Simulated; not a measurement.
# Charge state 0 of H_i (bond centre, by Br) in CsSn2Br5 (I4/mcm), part 2 of 2

One charge state (0) of a hydrogen interstitial in CsSn2Br5 (I4/mcm), run in a cell of 64 host atoms with 1 H put in.

Plane-wave PAW DFT, PBEsol; relaxation and single points of a defect supercell.

So far: Starting point; Relaxation, PBEsol.

## 3. Levels and charges at this geometry

Level of this step: plane-wave PAW DFT, PBEsol; single point of a neutral defect supercell on the structure relaxed with PBEsol.

This run also reports how far each state near the gap is spread, and the spin density at the nuclei.

Contents of q0_M1.point/input.yaml:

```yaml
crystal:
  checkpoint: "../q0_M1.relax_smeared.run"
  host: checkpoint
basis:
  ecutwfc: 420
  xc_grid: 2
hamiltonian:
  xc: pbesol
kpoints:
  mp_grid: { grid: [1, 1, 1] }
magnetization:
  spin_polarized: true
  initial_magnetization: 1
  spin_locking: { lock_magnetization: hard }
scf:
  occupations: { method: fermi_dirac, width: 0.01 }
  max_iter: 80
output:
  forces: true
  eigenvalues: true
  charged_corrections:
    epsilon: [5.69, 5.69, 3.88]
    static_epsilon: [294.79, 294.79, 7.87]
    defect_position: [0.533239, 0.628036, 0.5]
  eigenstates: { localisation: true }
  populations: true
  efg: {}
  band_densities: [{ bands: [v1, v1] }, { bands: [c1, c1] }]
  write_density: true
  write_potential: true
  volumetric_format: npy
  elf: true
checkpoint:
  read: "../q0_M1.relax_smeared.run"
  write: "../q0_M1.point.run"
  compress: false
  write_wavefunctions: false
  write_every: 100000
```

On the command line:

```sh
$ dft run input.yaml --threads 8 --pin off --max-ram 14131MiB --backend cpu --events-out ev --progress --plain --runs-dir out
```

Numbers of over 12 decimals in the logs are rounded to 6 here.

The program printed:

```text
[...]
crystal.checkpoint: the structure is that of <dir>, a `relax` run, at its step 28: its result, under pbesol at a charge of 0 e; 65 atoms read, 0 with a starting moment; crystal.structure_sha256 for this input is
Sn, Cs: output.efg is read without spin–orbit coupling, which moves field gradients at and beside such atoms by some per cent and up to a factor of two; PAW files take it under magnetization.noncollinear and magnetization.spin_orbit
[...]
Crystal: 65 atoms, lattice volume = 2121.656 Å³
Basis set: ecut = 420 eV, 41451 PW (Γ), exchange–correlation on 160×160×216 points (8 copies of the dense FFT grid, shifted against one another)
Bands: 354, of which v1, the nominal top of the filled ones, is band 289 counted from 1 (288 counted from 0)
Symmetry: 1 space group operations
[...]
k-points: 1
[...]
Starting moments: Σ|m| = 1 μB on 65 of 65 sites; this step starts from the density that it was given
[...]
SCF iter   1: F=—  HF=-249422.441962 eV  |F-HF|=—  |Δ(HF+E_count)|=         —  Δρ=5.30e-7 (↑5.30e-7 ↓5.27e-7)  dr2=4.03e-8  dr2_m=1.64e-10  M=1.000 μB ∫|m|=1.098 μB  β_m=0.30  ethr=2.21e-11  ⟨swp⟩=5.0  Hψ=1786  notcnv=0
[...]
SCF iter   2: F=-249422.441962 eV  HF=-249422.441962 eV  |F-HF|=1.10e-8  |Δ(HF+E_count)|=   5.33e-9  Δρ=3.90e-7 (↑3.90e-7 ↓3.87e-7)  dr2=1.81e-8  dr2_m=8.80e-11  M=1.000 μB ∫|m|=1.098 μB  ethr=6.99e-12  ⟨swp⟩=7.5  Hψ=3823  notcnv=0
SCF 1 converged in 2 iterations: F = -249422.441962 eV  dr2 = 1.81e-8
[...]
SCF converged after 2 iterations
Magnetization: 1.0000 μB (289.0000 up, 288.0000 down)
Absolute magnetization: 1.0744 μB (∫|ρ↑−ρ↓|, with the PAW one-centre terms)
[...]
Per-site moments (μB) at R_I (Å): [(0.00115146, 1.475769), (0.000850037, 1.452584), (0.000107631, 1.491410), [... 62 left out ...]
Free energy (F): -249422.441962 eV
[...]
Internal energy: -249422.441962 eV  (E = F + TS)
E sigma→0 (E₀):  -249422.441962 eV
Fermi energy:    5.330720 (↑ 5.825363, ↓ 4.703227) eV
[...]
--- Forces (eV/Å), atoms counted from 1 ---
  atom   1  Cs    -0.00186420    -0.00146048     0.00095096
  atom   2  Cs    -0.00107643    -0.00030650    -0.00028201
  [... 5 atoms left out ...]
  atom   8  Cs    -0.00024723    -0.00087587    -0.00030402
  [... 6 atoms left out ...]
  atom  15  Sn    -0.00121570     0.00178289     0.00015703
  [... 2 atoms left out ...]
  atom  18  Sn    -0.00137627     0.00141454    -0.00006566
  [... 5 atoms left out ...]
  atom  24  Sn    -0.00228553    -0.00196403    -0.00046688
  [... 9 atoms left out ...]
  atom  34  Br     0.00091724     0.00012624    -0.00045435
  [... 9 atoms left out ...]
  atom  44  Br    -0.00026160    -0.00095455    -0.00014024
  [... 3 atoms left out ...]
  atom  48  Br    -0.00013519    -0.00060988    -0.00030210
  [... 3 atoms left out ...]
  atom  52  Br     0.00034286     0.00291464    -0.00009535
  [... 5 atoms left out ...]
  atom  58  Br     0.00050477     0.00016810     0.00010427
  [... 6 atoms left out ...]
  atom  65  H      0.00234293    -0.00101950     0.00027505
  max |Σ_I F_I| component: 3.09e-5 eV/Å
--- PAW observables at the nuclei: V_zz in 10²¹ V/m², potentials from the cell's mean, atoms counted from 1 ---
  [... 14 lines on atoms farther from the defect left out ...]
  atom   8  Cs V_zz =    +0.823084   η = 0.3152   by run symmetry: allowed
            electrostatic potential = -9374.352085 V   contact ρ = 1897983.841019 e/Å³   contact ρ_s (e/Å³): all electrons +0.012130, valence +0.011552
  [... 12 lines on atoms farther from the defect left out ...]
  atom  15  Sn V_zz =    -5.444623   η = 0.8599   by run symmetry: allowed
[...]
atom  18  Sn V_zz =    -6.687868   η = 0.7337   by run symmetry: allowed
[...]
atom  24  Sn V_zz =   -36.062525   η = 0.0747   by run symmetry: allowed
[...]
atom  34  Br V_zz =   +17.069412   η = 0.4849   by run symmetry: allowed
[...]
atom  44  Br V_zz =   -15.488280   η = 0.6735   by run symmetry: allowed
[...]
atom  48  Br V_zz =   -15.491786   η = 0.6725   by run symmetry: allowed
[...]
atom  52  Br V_zz =   -19.599648   η = 0.3122   by run symmetry: allowed
[...]
atom  58  Br V_zz =   +17.118586   η = 0.4810   by run symmetry: allowed
[...]
atom  65  H  V_zz =    +0.760359   η = 0.0693   by run symmetry: allowed
[...]
--- Band table (eV) ---
[...]
--- Löwdin populations: 65 sites ---
  site symbol       q [e]    m [muB]
     0     Cs      8.2945     0.0026
     1     Cs      8.2955     0.0007
  [... 5 atoms left out ...]
     7     Cs      8.2918     0.0001
  [... 6 atoms left out ...]
    14     Sn     13.5154     0.0025
  [... 2 atoms left out ...]
    17     Sn     13.5091     0.0027
  [... 5 atoms left out ...]
    23     Sn     13.4819     0.3565
  [... 9 atoms left out ...]
    33     Br      7.2894     0.0488
  [... 9 atoms left out ...]
    43     Br      7.3099     0.0267
  [... 3 atoms left out ...]
    47     Br      7.3100     0.0266
  [... 3 atoms left out ...]
    51     Br      7.2155     0.0013
  [... 5 atoms left out ...]
    57     Br      7.2895     0.0489
  [... 6 atoms left out ...]
    64      H      1.0820     0.1632
  spilling = 0.003575 (of n_electrons = 577.000000)
--- Band densities, each state counted as filled ---
  window                                       electrons  max residual (eV)  cut levels
  bands: [v1, v1]                    1.000000 + 1.000000             1.5e-5           0
  bands: [c1, c1]                    1.000000 + 1.000000             1.2e-5           0
```

Run time: 25 s. Hardware: 8 threads of Arm Neoverse V2, shared host; peak memory 4 GiB.

From eigenstates.tsv, first k-point; energies on the run's zero. The participation number counts the atoms that a state is spread over, of 65; bands count from 0.

```
spin  band  energy (eV)  occupation  participation  largest share on  share
down   282        3.673        1.00           32.8              Sn10   0.07
down   283        3.735        1.00           19.6              Sn21   0.11
down   284        3.759        1.00           27.9               Sn9   0.10
down   285        3.792        1.00           36.3              Sn15   0.05
down   286        3.863        1.00           41.1              Br39   0.04
down   287        3.904        1.00           35.0              Sn15   0.08
down   288        5.503        0.00            7.9              Sn24   0.27
down   289        6.492        0.00           15.8              Sn13   0.09
down   290        6.655        0.00           13.7              Sn21   0.14
down   291        6.825        0.00           41.5              Sn13   0.04
down   292        6.870        0.00           19.6              Sn16   0.11
  up   283        3.725        1.00           18.5               Sn9   0.11
  up   284        3.749        1.00           30.9              Sn12   0.08
  up   285        3.790        1.00           36.8              Sn15   0.05
  up   286        3.859        1.00           38.8              Br39   0.04
  up   287        3.899        1.00           35.9              Sn15   0.08
  up   288        5.159        1.00            8.2              Sn24   0.27
  up   289        6.492        0.00           15.8              Sn13   0.09
  up   290        6.640        0.00           13.5              Sn21   0.14
  up   291        6.819        0.00           42.3              Sn13   0.04
  up   292        6.867        0.00           22.3              Sn16   0.10
  up   293        6.886        0.00           16.1              Sn22   0.15
```

Under PBEsol at the zone centre alone, the highest filled state is spin up, spread over 8 of 65 atoms, and the lowest empty one, 0.34 eV above it, is spin down, spread over 8 of 65 atoms.

Löwdin populations of the atoms near the centre, and their excess over far atoms of the same element, which can also hold differences between inequivalent host sites (the log counts sites from 0):

```
atom  distance from the centre (Å)  electrons  excess
 H65                          1.42      1.082       -
Br52                          1.53      7.216  -0.067
Sn24                          2.12     13.482  -0.023
Br34                          2.83      7.289   0.007
Br58                          2.83      7.289   0.007
Br44                          3.46      7.310   0.027
Br48                          3.46      7.310   0.027
Sn15                          3.47     13.515   0.010
```

The largest moments in the atoms' spheres: H65 0.13, Br55 0.07, Br58 0.04, Br34 0.04, Sn24 0.04, Br64 0.04 μB.

Contact couplings A = (2/3) μ0 ge μB gN μN ρs / (2S h), for each element's most abundant magnetic isotope:

| atom | isotope | distance from the centre (Å) | contact spin density (e/Å³) | A (MHz) |
| --- | --- | --- | --- | --- |
| Sn24 | 119Sn | 2.12 | 47.3 | -11738.8 |
| Sn9 | 119Sn | 4.35 | 1.88 | -467.2 |
| H65 | 1H | 1.42 | 0.495 | 328.1 |
| Br55 | 79Br | 4.70 | 1.51 | 251.8 |
| Br52 | 79Br | 1.53 | 0.736 | 122.6 |
| Br64 | 79Br | 4.48 | 0.403 | 67.2 |
| Br40 | 79Br | 4.48 | 0.402 | 67.0 |
| Br58 | 79Br | 2.83 | 0.366 | 61.0 |
| Br34 | 79Br | 2.83 | 0.365 | 60.8 |
| Sn19 | 119Sn | 6.10 | 0.227 | -56.3 |

Spin density in the ab plane at fractional z = 0.500, through the centre, with atoms of Sn and Br and H within 0.45 Å of it.

Values in e/Å³, 13 rows by 16 columns, each cell a mean:
```
 0.00  0.00  0.00  0.00  0.00  0.00  0.00  0.01  0.01  0.01  0.00  0.00  0.00  0.00  0.00  0.00
 0.00  0.00  0.00  0.00  0.00  0.00  0.00  0.01  0.07  0.07  0.04  0.00  0.00  0.00  0.00  0.00
 0.00  0.00  0.00  0.00  0.00  0.00  0.00  0.01  0.02 -0.03  0.01  0.00  0.00  0.00  0.00  0.00
 0.00  0.00  0.00  0.00  0.00  0.00  0.00  0.00  0.00  0.01  0.05  0.01  0.00  0.00  0.00  0.00
 0.00  0.00  0.00  0.00  0.00  0.00  0.00  0.00  0.00  0.03  0.14  0.03  0.00  0.00  0.00  0.00
 0.00  0.00  0.00  0.00  0.00  0.00  0.00  0.00  0.00  0.00  0.01  0.00  0.00  0.00  0.00  0.00
 0.00  0.00  0.00  0.00  0.00  0.00  0.00  0.00  0.00  0.00  0.00  0.00  0.00  0.00  0.00  0.00
 0.00  0.00  0.00  0.00  0.00  0.00  0.01  0.00  0.00  0.00  0.00  0.00  0.00  0.00  0.00  0.00
 0.00  0.00  0.00  0.00  0.00  0.01  0.01  0.01  0.00  0.00  0.00  0.00  0.00  0.00  0.00  0.00
 0.00  0.00  0.00  0.00  0.00  0.00  0.00  0.00  0.00  0.00  0.00  0.00  0.00  0.00  0.00  0.00
 0.00  0.00  0.00  0.00  0.00  0.00  0.01  0.01  0.00  0.00  0.00  0.00  0.00  0.00  0.00  0.00
 0.00  0.00  0.00  0.00  0.00  0.00  0.02  0.03  0.00  0.00  0.00  0.00  0.00  0.00  0.00  0.00
 0.00  0.00  0.00  0.00  0.00  0.00  0.01  0.01  0.02  0.01  0.00  0.00  0.00  0.00  0.00  0.00
```
Columns run along a (11.7 Å), rows up along b (11.7 Å). Atoms in or near the plane, at fractional coordinates: Sn at (0.42, 0.27), Sn at (0.91, 0.71), Sn at (0.25, 0.92), Sn at (0.73, 0.41), Sn at (0.23, 0.58), Sn at (0.77, 0.10), Sn at (0.09, 0.22), Sn at (0.58, 0.80), Br at (0.99, 0.00), Br at (0.51, 0.50), Br at (0.01, 0.49), Br at (0.48, 0.03), H at (0.65, 0.67).

Electrostatic potential energy in the ab plane at fractional z = 0.500, through the centre, with atoms of Sn and Br and H within 0.45 Å of it. With pseudopotentials it is smooth inside the atoms' cores, unlike the true potential.

Ten even steps from '0' (-58 eV) to '9' (27 eV), each cell a mean:
```
016776556656764224677777777777510
467776589965777667777777777777754
777776579856777776556677777777777
777777655567777765786567777777777
777777777777777756998567777766667
777777777777777765776567777656765
677777777777777776556677777569985
677777666677777777775247777657865
777776566567777777776567777765556
777765799756777777777777777777777
236765688657777422467777777777764
002676555567775100057776667777730
003677777777776100157655555677740
346777777777777644577658985677765
777777777777777777777658985677777
777777777776555567777765556777777
765566777775689656777776667777777
557865777775799756777777777777777
579985677776566567777777777777777
657755777777666677777776655677777
765567777777777777777765676567777
777777777777776446777765999557777
257777777777761001677765686567642
015777766677750000577776555677500
```
Columns run along a (11.7 Å; values clipped at the 3rd and 97th percentile), rows up along b (11.7 Å). Atoms in or near the plane, at fractional coordinates: Sn at (0.42, 0.27), Sn at (0.91, 0.71), Sn at (0.25, 0.92), Sn at (0.73, 0.41), Sn at (0.23, 0.58), Sn at (0.77, 0.10), Sn at (0.09, 0.22), Sn at (0.58, 0.80), Br at (0.99, 0.00), Br at (0.51, 0.50), Br at (0.01, 0.49), Br at (0.48, 0.03), H at (0.65, 0.67).

ELF in the ab plane at fractional z = 0.500, through the centre, with atoms of Sn and Br and H within 0.45 Å of it. It is the smooth field of the valence electrons, not physical close to the nuclei.

Ten even steps from '0' (0.03 × 1e-1) to '9' (9.96 × 1e-1), each cell a mean:
```
268512321222478668741001111026851
886313300022245665421100000004788
542013310023111233333210000001245
000013433332100132102321000122111
100001233321000121000221001444332
210000000000000122101342013432123
210000122100000012335786113420002
100002344431000001279998102331012
210013322343100111148995001233222
664223100133114677532220000011246
778622100232137876874100000002578
027742222321158500486211221103783
027741111110158621586222223213784
887520000000036888763220003311588
653100000001123455421220003420145
112221000023332221001233334410000
233344300133200121000123443200000
321124420244100122100001110000001
310013420144322221000001222100001
221123310013333211000124433310001
222222100000124443200243211321012
653210000000368888631233000222356
787400001001586126861133111224786
168511122212685005862012322226840
```
Columns run along a (11.7 Å), rows up along b (11.7 Å). Atoms in or near the plane, at fractional coordinates: Sn at (0.42, 0.27), Sn at (0.91, 0.71), Sn at (0.25, 0.92), Sn at (0.73, 0.41), Sn at (0.23, 0.58), Sn at (0.77, 0.10), Sn at (0.09, 0.22), Sn at (0.58, 0.80), Br at (0.99, 0.00), Br at (0.51, 0.50), Br at (0.01, 0.49), Br at (0.48, 0.03), H at (0.65, 0.67).

## 4. Summary of results

```
charge                                                                 : 0
total moment                                                           : 1.00 μB, locked in the input
energy gained in the first finished relaxation of this state as set up : 2.18 eV, from the start as set up
largest displacement from the places given at the start                : 1.42 Å
neighbours of H65                                                      : Sn 1.77, Br 2.57, Br 2.70, Br 2.70, Sn 3.10, Sn 3.21 Å
highest filled state at the first k-point                              : spin up, spread over 8 of 65 atoms
lowest empty state at the first k-point                                : 0.34 eV above it, spin down, spread over 8 of 65 atoms
largest contact hyperfine coupling                                     : -11739 MHz (119Sn, Sn24)
```

At charge 0 the cell relaxes by 2.18 eV from its start (a figure that depends in part on that start) in its first finished relaxation; after the last one (PBEsol) atoms stand up to 1.42 Å from the places given at the start; at the first k-point the highest filled state is spread over 8 of 65 atoms and the lowest empty one lies 0.34 eV above it. The energy fell by 2.175 eV from the randomly displaced start; against the sites as typed, H65 ends farthest off, by 1.42 Å. H65 ends 1.42 Å from where it was put, so the defect's name tells the start alone. What this leaves open: sampling at the zone centre alone can move energies of charged and open-shell states by tenths of an eV or more in cells of this size; the static dielectric constant is over ten times the electronic one, which points to a soft mode and may be far too large; PBEsol makes the gap too small and tends to spread out bound carriers; spin–orbit coupling, which can matter with heavy atoms, is left out.

[Logs are printed without paths, hosts, clocks, repeated set-up lines and the standing remarks that a program may print on its own settings, such as how far it seeks lower states.]

[Hosts, paths, dates, database ids (printed as entryN), source tags and the programs' standing remarks are cut or masked in the printed files.]

[A defect's name tells the site on which it was built; relaxed atoms can leave that site.]

[For some hosts the program warned that the k-mesh of the response run may be too coarse for force constants and the static dielectric constant; such warnings are not shown here.]
